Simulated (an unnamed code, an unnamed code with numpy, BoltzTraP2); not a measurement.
# YVO4: band edges, effective masses and transport, part 2 of 3

How do electrons and holes move in YVO4? Find the band edges, their curvature and the transport coefficients against doping.

unnamed code; DFT LDA, scalar-relativistic, plane waves, PAW.

So far, gap on the ground-state mesh (eV): step 2 (a first look on a coarse mesh) 3.08; step 3 (relaxing the atoms, k-mesh 6×6×6, smearing width 0.02 eV) 2.89; step 5 (k-mesh 6×6×6, smearing width 0.01 eV, other band count) 2.89.

## Step 6: Boltzmann transport at constant relaxation time

Boltzmann transport with one relaxation time: doping only moves the chemical potential, and τ drops out of the Seebeck and Hall coefficients.

This step: DFT LDA, scalar-relativistic, plane waves, PAW (unnamed code with numpy post-processing).

Numbers from this step:

```
hole density-of-states mass at 300 K     : 6.1 m_e, all valleys
electron density-of-states mass at 300 K : 1.13 m_e, all valleys; rough where light
gap used                                 : 2.886 eV
```

Rigid bands, constant relaxation time; rows that the mesh does not resolve are left out; y agrees with x. Transport, by row, the first 40 of 48 rows:

```
T (K)  doping (cm^-3, + holes)  mu - E_VBM (eV)  S x (uV/K)  S z (uV/K)  sigma/tau x (1/(Ω m s))  sigma/tau z (1/(Ω m s))  kappa_e/tau x (W/(m K s))  kappa_e/tau z (W/(m K s))  S² sigma/tau x (W/(m K² s))  S² sigma/tau z (W/(m K² s))  R_H, B along z (cm³/C)  Lorenz number (1e-8 V²/K²)  conductivity mass (m_e)  minority/majority carriers  mean S with tau ~ 1/DOS (uV/K)
  300                 -1.00e21            3.174       -35.9       -33.7                  1.76e19                  2.41e19                    1.25e14                    1.70e14                      2.27e10                      2.73e10                -0.00625                        2.36                     1.42                    1.80e-54                           -13.5
  300                 -3.00e20             3.02         -75       -73.7                  5.98e18                  8.46e18                    4.00e13                    5.61e13                      3.37e10                      4.60e10                 -0.0208                        2.22                     1.24                    2.30e-51                           -45.2
  300                 -1.00e20            2.945      -135.1      -134.1                  2.09e18                  2.98e18                    1.28e13                    1.82e13                      3.81e10                      5.37e10                 -0.0625                        2.04                     1.18                    1.30e-49                           -96.5
  300                 -3.00e19            2.894      -222.5      -221.8                  6.40e17                  9.16e17                    3.69e12                    5.23e12                      3.17e10                      4.51e10                  -0.208                        1.91                     1.15                    3.00e-48                          -177.6
  300                 -1.00e19             2.86      -311.9      -311.4                  2.15e17                  3.08e17                    1.21e12                    1.71e12                      2.09e10                      2.98e10                  -0.624                        1.86                     1.15                    3.40e-47                          -264.3
  300                 -3.00e18            2.827      -413.8      -413.3                  6.46e16                  9.25e16                    3.59e11                    5.09e11                      1.11e10                      1.58e10                   -2.08                        1.84                     1.14                    4.10e-46                          -365.1
  300                 -1.00e18            2.798      -507.9      -507.4                  2.15e16                  3.08e16                    1.19e11                    1.69e11                       5.56e9                       7.94e9                   -6.24                        1.84                     1.14                    3.70e-45                          -458.9
  300                 -1.00e17            2.738      -706.1      -705.6                  2.16e15                  3.09e15                    1.19e10                    1.69e10                       1.07e9                       1.54e9                   -62.4                        1.84                     1.14                    3.80e-43                          -656.9
  300                  1.00e17            0.213       902.6       949.9                  8.30e14                  4.18e14                     4.40e9                     2.77e9                       6.76e8                       3.77e8                    61.2                        1.86                     4.07                    3.80e-43                           869.9
  300                  1.00e18           0.1534       704.2       751.5                  8.30e15                  4.18e15                    4.40e10                    2.77e10                       4.12e9                       2.36e9                    6.12                        1.86                     4.07                    3.80e-45                           671.5
  300                  3.00e18            0.125       609.6       656.9                  2.49e16                  1.26e16                    1.32e11                    8.30e10                       9.25e9                       5.41e9                    2.04                        1.86                     4.07                    4.20e-46                           576.9
  300                  1.00e19           0.0936         506       553.1                  8.30e16                  4.19e16                    4.41e11                    2.77e11                      2.12e10                      1.28e10                   0.612                        1.86                     4.07                    3.70e-47                           473.3
  300                  3.00e19           0.0647       411.7       458.6                  2.49e17                  1.26e17                    1.33e12                    8.38e11                      4.21e10                      2.66e10                   0.204                        1.87                     4.07                    4.10e-48                           379.1
  300                  1.00e20           0.0316       309.4       355.3                  8.25e17                  4.30e17                    4.47e12                    2.86e12                      7.90e10                      5.43e10                   0.061                        1.89                     4.06                    3.40e-49                           276.9
  300                  3.00e20          -0.0024         219       262.4                  2.44e18                  1.36e18                    1.38e13                    9.10e12                      1.17e11                      9.34e10                  0.0202                        1.96                     4.06                    3.00e-50                           186.4
  300                  1.00e21          -0.0526       131.2       167.1                  7.81e18                  5.18e18                    4.96e13                    3.57e13                      1.34e11                      1.44e11                 0.00592                        2.16                     4.07                    1.30e-51                              96
  600                 -1.00e21            3.163       -70.3       -66.7                  1.71e19                  2.32e19                    2.23e14                    3.02e14                      8.45e10                      1.03e11                 -0.0063                        2.17                     1.47                    2.80e-27                           -30.3
  600                 -3.00e20            3.002      -134.5      -131.6                  5.76e18                  8.06e18                    6.95e13                    9.52e13                      1.04e11                      1.40e11                 -0.0209                        1.99                     1.29                    2.10e-25                           -89.2
  600                 -1.00e20            2.911        -213      -210.6                  1.99e18                  2.82e18                    2.27e13                    3.13e13                      9.05e10                      1.25e11                 -0.0627                        1.88                     1.24                    3.70e-24                          -163.4
  600                 -3.00e19            2.835      -310.3        -308                  6.07e17                  8.60e17                    6.72e12                    9.28e12                      5.84e10                      8.16e10                  -0.209                        1.83                     1.22                    5.30e-23                          -258.4
  600                 -1.00e19            2.775        -403      -400.8                  2.03e17                  2.88e17                    2.23e12                    3.08e12                      3.30e10                      4.63e10                  -0.627                        1.81                     1.22                    5.10e-22                          -350.3
  600                 -3.00e18            2.711        -506      -503.9                  6.11e16                  8.66e16                    6.67e11                    9.23e11                      1.56e10                      2.20e10                   -2.09                         1.8                     1.22                    5.90e-21                          -453.1
  600                 -1.00e18            2.654      -600.5      -598.4                  2.04e16                  2.89e16                    2.22e11                    3.07e11                       7.34e9                      1.03e10                   -6.27                         1.8                     1.21                    5.30e-20                          -547.4
  600                 -1.00e17            2.535      -798.8      -796.7                  2.04e15                  2.89e15                    2.22e10                    3.07e10                       1.30e9                       1.83e9                   -62.7                         1.8                     1.21                    5.30e-18                          -745.7
  600                  1.00e17           0.4782        1004        1044                  7.51e14                  5.46e14                     8.78e9                     6.68e9                       7.57e8                       5.96e8                    55.2                        1.97                     4.13                    5.30e-18                           953.6
  600                  1.00e18           0.3591       805.7       845.8                  7.51e15                  5.46e15                    8.78e10                    6.68e10                       4.87e9                       3.91e9                    5.52                        1.97                     4.13                    5.30e-20                           755.2
  600                  3.00e18           0.3023       711.1       751.1                  2.25e16                  1.64e16                    2.63e11                    2.00e11                      1.14e10                       9.25e9                    1.84                        1.97                     4.13                    5.90e-21                           660.6
  600                  1.00e19           0.2399       607.4       647.4                  7.51e16                  5.47e16                    8.78e11                    6.68e11                      2.77e10                      2.29e10                   0.552                        1.97                     4.13                    5.30e-22                           556.9
  600                  3.00e19           0.1827         513       552.8                  2.25e17                  1.64e17                    2.63e12                    2.01e12                      5.92e10                      5.02e10                   0.184                        1.97                     4.13                    5.90e-23                           462.5
  600                  1.00e20           0.1192       410.1       449.4                  7.48e17                  5.51e17                    8.79e12                    6.72e12                      1.26e11                      1.11e11                  0.0549                        1.98                     4.13                    5.10e-24                           359.5
  600                  3.00e20           0.0589         318       355.5                  2.23e18                  1.68e18                    2.64e13                    2.04e13                      2.25e11                      2.12e11                  0.0181                        1.99                     4.13                    5.30e-25                           267.2
  600                  1.00e21          -0.0153         223       255.1                  7.26e18                  5.84e18                    8.82e13                    7.01e13                      3.61e11                      3.80e11                 0.00523                        2.02                     4.15                    3.80e-26                             172
  900                 -1.00e21            3.142       -99.4       -97.6                  1.60e19                  2.17e19                    2.70e14                    3.84e14                      1.58e11                      2.06e11                -0.00654                        1.91                     1.57                    5.10e-18                           -48.8
  900                 -3.00e20             2.97      -178.1      -174.9                  5.42e18                  7.50e18                    8.82e13                    1.22e14                      1.72e11                      2.30e11                 -0.0213                        1.81                     1.38                    1.50e-16                          -124.5
  900                 -1.00e20            2.858      -263.4      -260.3                  1.87e18                  2.61e18                    2.96e13                    4.10e13                      1.30e11                      1.77e11                 -0.0637                        1.75                     1.33                    2.00e-15                          -207.9
  900                 -3.00e19            2.755      -363.5      -360.5                  5.69e17                  7.96e17                    8.88e12                    1.23e13                      7.52e10                      1.03e11                  -0.212                        1.73                     1.31                    2.50e-14                          -307.1
  900                 -1.00e19            2.666      -457.2      -454.1                  1.90e17                  2.66e17                    2.96e12                    4.09e12                      3.98e10                      5.50e10                  -0.636                        1.72                     1.31                    2.30e-13                          -400.4
  900                 -3.00e18            2.572      -560.5      -557.5                  5.72e16                  8.01e16                    8.88e11                    1.23e12                      1.80e10                      2.49e10                   -2.12                        1.72                      1.3                    2.60e-12                          -503.6
  900                 -1.00e18            2.486      -655.1      -652.1                  1.91e16                  2.67e16                    2.96e11                    4.09e11                       8.18e9                      1.14e10                   -6.36                        1.72                      1.3                    2.40e-11                          -598.2
  900                 -1.00e17            2.308      -853.5      -850.5                  1.91e15                  2.67e15                    2.96e10                    4.09e10                       1.39e9                       1.93e9                   -63.6                        1.71                      1.3                     2.40e-9                          -796.5
```

Mean of the diagonal. The Seebeck coefficient by p-type doping:

```
p-type doping (cm^-3)  300 K (μV/K)  600 K (μV/K)  900 K (μV/K)
               1.0e17           918          1018          1070
               1.0e18           720           819           872
               3.0e18           625           724           777
               1.0e19           522           621           673
               3.0e19           427           526           578
               1.0e20           325           423           475
               3.0e20           234           330           381
               1.0e21           143           234           280
```

The density of states has structure finer than the step of the table below, so its rows give means over 0.2 eV, whole bins alone (the curve runs from -1.5 to 4.38 eV). Peaks (eV: height): -1.06: 20.0, -0.44: 14.4, 3.78: 38.9.

Table of density of states by energy, zero at the valence-band maximum; means over each step:

```
energy (eV)  density of states (states/eV/cell)
       -1.4                                10.2
       -1.2                                9.42
       -1.0                                15.9
       -0.8                                12.4
       -0.6                                11.7
       -0.4                                11.2
       -0.2                                8.80
        0.0                                1.51
        0.2                                   0
        0.4                                   0
        0.6                                   0
        0.8                                   0
        1.0                                   0
        1.2                                   0
        1.4                                   0
        1.6                                   0
        1.8                                   0
        2.0                                   0
        2.2                                   0
        2.4                                   0
        2.6                                   0
        2.8                             0.00815
        3.0                               0.465
        3.2                                1.00
        3.4                                1.75
        3.6                                9.60
        3.8                                21.6
        4.0                                5.55
        4.2                               0.216
```

Settings: bands on 10×10×10 points, 669 star functions (5 a point), sums on 63×63×60; no shift of the gap.

The thermal density-of-states mass of electrons, 1.1 mₑ, agrees with 1.1 mₑ from the curvature and the valley count.

Measured cost of this study's runs, whether or not they are used above (unnamed code, LDA, YVO4, 12 atoms, cutoff 420 eV), all on 4 threads of AMD EPYC (Zen 3), shared host:

| run | k-mesh | dense mesh | wall time |
| --- | --- | --- | --- |
| SCF | 4×4×4 | – | 7.5 s |
| relaxation of atoms | 6×6×6 | – | 75 s |
| SCF, dense-mesh levels and bands, from a saved state | 6×6×6 | 10×10×10 | 45 s |
| SCF and states at listed k-points, from a saved state | 6×6×6 | – | 34 s |

Each time is that of one step. Some steps read the files of earlier runs, which need not all be listed here.

[end of part 2 of 3]

[Launcher and loader lines and one remark on files are left out of these logs.]

[Logs are printed without paths, hosts, clocks, repeated set-up lines and the standing remarks that a program may print on its own settings, such as how far it seeks lower states.]

[Hosts, paths, dates, database ids (printed as entryN), source tags and the programs' standing remarks are cut or masked in the printed files.]
